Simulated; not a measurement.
**Magnetic state of GdMg from several starts**

A self-consistent run ends on one state, which hangs on the start. Several orders of GdMg are therefore started and their energies compared.

Calculated with an electronic-structure code; PBE with U = 3.6 eV on Gd f; plane-wave spin-polarised DFT, collinear, default PAW files, self-consistent single point.

This is a report of a sequence of runs, with most program output left out.

In doubt: warnings of the run leave room for a lower electronic state (steps 3, 4), so energies may not be the lowest and differences between runs may mislead.

## Step 1: Set-up

Symmetry: Pm-3m, No. 221, cubic system. The conventional cell has a = 3.824 Å, b = 3.824 Å, c = 3.824 Å, α = 90.00°, β = 90.00°, γ = 90.00°. Nearest to Gd lie 8 Mg at 3.31 Å. Nearest to Mg lie 8 Gd at 3.31 Å. Farther neighbours are not listed.

## Step 2: Start 1: ferro +

The first start has every moment pointing the same way.

Contents of input.yaml:

```yaml
crystal:
  lattice:
    - [3.824, 0.0, 0.0]
    - [0.0, 3.824, 0.0]
    - [0.0, 0.0, 3.824]
  atoms:
    - { symbol: Gd, position: [0.0, 0.0, 0.0], spin: 7.0 }
    - { symbol: Mg, position: [0.5, 0.5, 0.5] }
magnetization:
  spin_polarized: true
kpoints:
  mp_grid: { grid: [10, 10, 10] }
hamiltonian:
  xc: pbe
  hubbard: { sites: [{ species: Gd, l: f, u_eff: 3.6 }] }
scf:
  occupations: { method: fermi_dirac, width: 0.15 }
checkpoint:
  write: ground.run
  compress: false
  write_wavefunctions: false
  write_every: 100000
```

Run with:

```
$ dft run input.yaml --threads 2 --pin off --max-ram 5120MiB --backend cpu --events-out ev --progress --plain --runs-dir out
```

Elapsed: 5.1 s, on 2 threads of Arm Neoverse V2, shared host; peak memory 0.46 GiB.

Site moment by atom:

```
atom  site moment (μB)
 Gd1              7.31
 Mg2              0.03
```

The run ends ferromagnetic, with moments up to 7.31 μB.

## Step 3: Start 2: antiferro q=(0,1/2,1/2) +−

Wavevectors q are in fractions of the reciprocal vectors of the first cell as typed.

Now an order with opposed moments, at the same cutoff and smearing.

The cell is doubled to 4 atoms to hold this order.

input.yaml, the sections that differ from step 2:

```yaml
crystal:
  lattice:
    - [3.824, 0.0, 0.0]
    - [0.0, 7.648, 0.0]
    - [0.0, 3.824, 3.824]
  atoms:
    - { symbol: Gd, position: [0.0, 0.0, 0.0], spin: 7.0 }
    - { symbol: Gd, position: [0.0, 0.5, 0.0], spin: -7.0 }
    - { symbol: Mg, position: [0.5, 0.0, 0.5] }
    - { symbol: Mg, position: [0.5, 0.5, 0.5] }
kpoints:
  mp_grid: { grid: [10, 5, 10] }
# magnetization, hamiltonian, scf, checkpoint: as in step 2
```

The job ended after 18 s (2 threads; peak memory 0.82 GiB).

Site moment by atom:

```
atom  site moment (μB)
 Gd1              7.33
 Gd2             -7.33
 Mg3              0.00
 Mg4              0.00
```

The run ends antiferromagnetic, with moments up to 7.33 μB, 0.573 meV an atom below the first run in free energy.

## Step 4: Start 3: antiferro q=(1/2,1/2,1/2) +−

A self-consistent run from these starting moments shows which magnetic state they lead to.

The cell is doubled to 4 atoms to hold this order.

This run holds the same structure in another cell (a 3.824 → 7.648 Å, b 7.648 → 5.408 Å, α 45.0 → 60.0°, β 90.0 → 45.0°, γ 90.0 → 45.0°).

input.yaml, the sections that differ from step 3:

```yaml
crystal:
  lattice:
    - [7.648, 0.0, 0.0]
    - [3.824, 3.824, 0.0]
    - [3.824, 0.0, 3.824]
  atoms:
    - { symbol: Gd, position: [0.0, 0.0, 0.0], spin: 7.0 }
    - { symbol: Gd, position: [0.5, 0.0, 0.0], spin: -7.0 }
    - { symbol: Mg, position: [0.75, 0.5, 0.5] }
    - { symbol: Mg, position: [0.25, 0.5, 0.5] }
kpoints:
  mp_grid: { grid: [5, 10, 10] }
# magnetization, hamiltonian, scf, checkpoint: as in step 3
```

Wall time 6.8 s (2 threads); peak memory 0.59 GiB; 13 s of CPU time.

Site moment by atom:

```
atom  site moment (μB)
 Gd1              7.21
 Gd2             -7.21
 Mg3              0.00
 Mg4              0.00
```

The run ends antiferromagnetic, with moments up to 7.21 μB, 14.3 meV an atom above the first run in free energy.

## Step 5: Run 4 (antiferro q=(0,0,1/2) +−)

The density is converged from the given moments; the state reached depends on that start.

This order needs a doubled cell of 4 atoms.

This run holds the same structure in another cell (a 7.648 → 3.824 Å, b 5.408 → 3.824 Å, c 5.408 → 7.648 Å, α 60.0 → 90.0°, β 45.0 → 90.0°, γ 45.0 → 90.0°).

input.yaml, the sections that differ from step 4:

```yaml
crystal:
  lattice:
    - [3.824, 0.0, 0.0]
    - [0.0, 3.824, 0.0]
    - [0.0, 0.0, 7.648]
  atoms:
    - { symbol: Gd, position: [0.0, 0.0, 0.0], spin: 7.0 }
    - { symbol: Gd, position: [0.0, 0.0, 0.5], spin: -7.0 }
    - { symbol: Mg, position: [0.5, 0.5, 0.25] }
    - { symbol: Mg, position: [0.5, 0.5, 0.75] }
kpoints:
  mp_grid: { grid: [10, 10, 5] }
# magnetization, hamiltonian, scf, checkpoint: as in step 4
```

The job ended after 16 s (2 threads; peak memory 0.75 GiB).

The run ends antiferromagnetic, with moments up to 7.31 μB, 3.07 meV an atom below the first run in free energy.

## Step 6: The states side by side

Lowest of the starts tried; no proof of the ground state. Ranking, by row:

```
                 typed order        final state  order kept  energy over the lowest (meV an atom)  energy (meV a magnetic atom)  largest moment (μB)  net moment (μB a cell)  atoms
    antiferro q=(0,0,1/2) +-  antiferromagnetic         yes                                     0                             0                7.314                       0      4
  antiferro q=(0,1/2,1/2) +-  antiferromagnetic         yes                                 2.495                         4.989                7.325                       0      4
                     ferro +      ferromagnetic         yes                                 3.068                         6.136                7.314                   7.696      2
antiferro q=(1/2,1/2,1/2) +-  antiferromagnetic         yes                                 17.34                         34.69                7.214                       0      4
```

## Step 7: Do the couplings give these energies?

Couplings from a run on the lowest state (constrained moments), for some of the shells:

```
 pair  distance (Å)  mean J (meV)  range within the shell (meV)
Gd–Gd          3.82          1.63                           2.8
Gd–Gd          5.41         -1.74                          0.53
Gd–Gd          6.62       0.00952                             0
Gd–Gd          7.65        8.5e-4                          0.13
Gd–Gd          8.55         0.144                          0.13
Gd–Gd          9.37         0.236                         0.065
```

With E = −Σ J e·e over ordered pairs, summed pair by pair out to 10.82 Å, the orders cost (meV a magnetic atom):

```
                 typed order  self-consistent  from the couplings
    antiferro q=(0,0,1/2) +-              0.0                 0.0
  antiferro q=(0,1/2,1/2) +-              5.0                 0.0
                     ferro +              6.1                 1.0
antiferro q=(1/2,1/2,1/2) +-             34.7                27.6
```

## Step 8: What came out

```json
{
  "lowest state found": "antiferromagnetic (typed antiferro q=(0,0,1/2) +−)",
  "largest site moment in that state": "7.31 μB",
  "net moment a cell in that state": "0 μB",
  "next state": "antiferromagnetic, 4.99 meV a magnetic atom higher"
}
```

Of the runs that finished, the antiferromagnetic state from the start «antiferro q=(0,0,1/2) +−» lies lowest, with moments up to 7.31 μB, 5.0 meV a magnetic atom below the next, another antiferromagnetic state. The moments on Gd change by no more than 2 % between the orders, so they keep their size. A coupling run on the lowest state with moments reads a negative rotation (-31 meV a cell at q = (0.00, -0.50, 0.00) of its cell, a point of a coarse mesh), so another order, collinear or not, may lie lower; for orders in the ranking the self-consistent energies outweigh this reading. The couplings rank the orders as the self-consistent runs do; the largest miss is 7.07 meV, on an order at 34.7 meV. These are free energies at a smearing of 0.15 eV.

Caveats: Only free energies at a smearing of 0.15 eV are compared; with states at the Fermi level the differences shift at zero width. Only the starts of this study were tried, which is no proof of the ground state: further patterns and wavevectors are not in the ranking. The cell is a database entry; whether it is the phase that this substance takes at low temperature was not checked, so the results belong to this structure alone. The 4f shell is half filled, so it carries no orbital moment to first order.

[Logs and program files are shortened in this print: banners, set-up blocks, solver, clock and traceback lines can be left out without a mark of their own.]

[Logs are printed without paths, hosts, clocks, repeated set-up lines and the standing remarks that a program may print on its own settings, such as how far it seeks lower states.]

[Hosts, paths, dates, database ids (printed as entryN), source tags and the programs' standing remarks are cut or masked in the printed files.]

[Where a cell is said to come from a database of computed structures, the database is the Materials Project.]
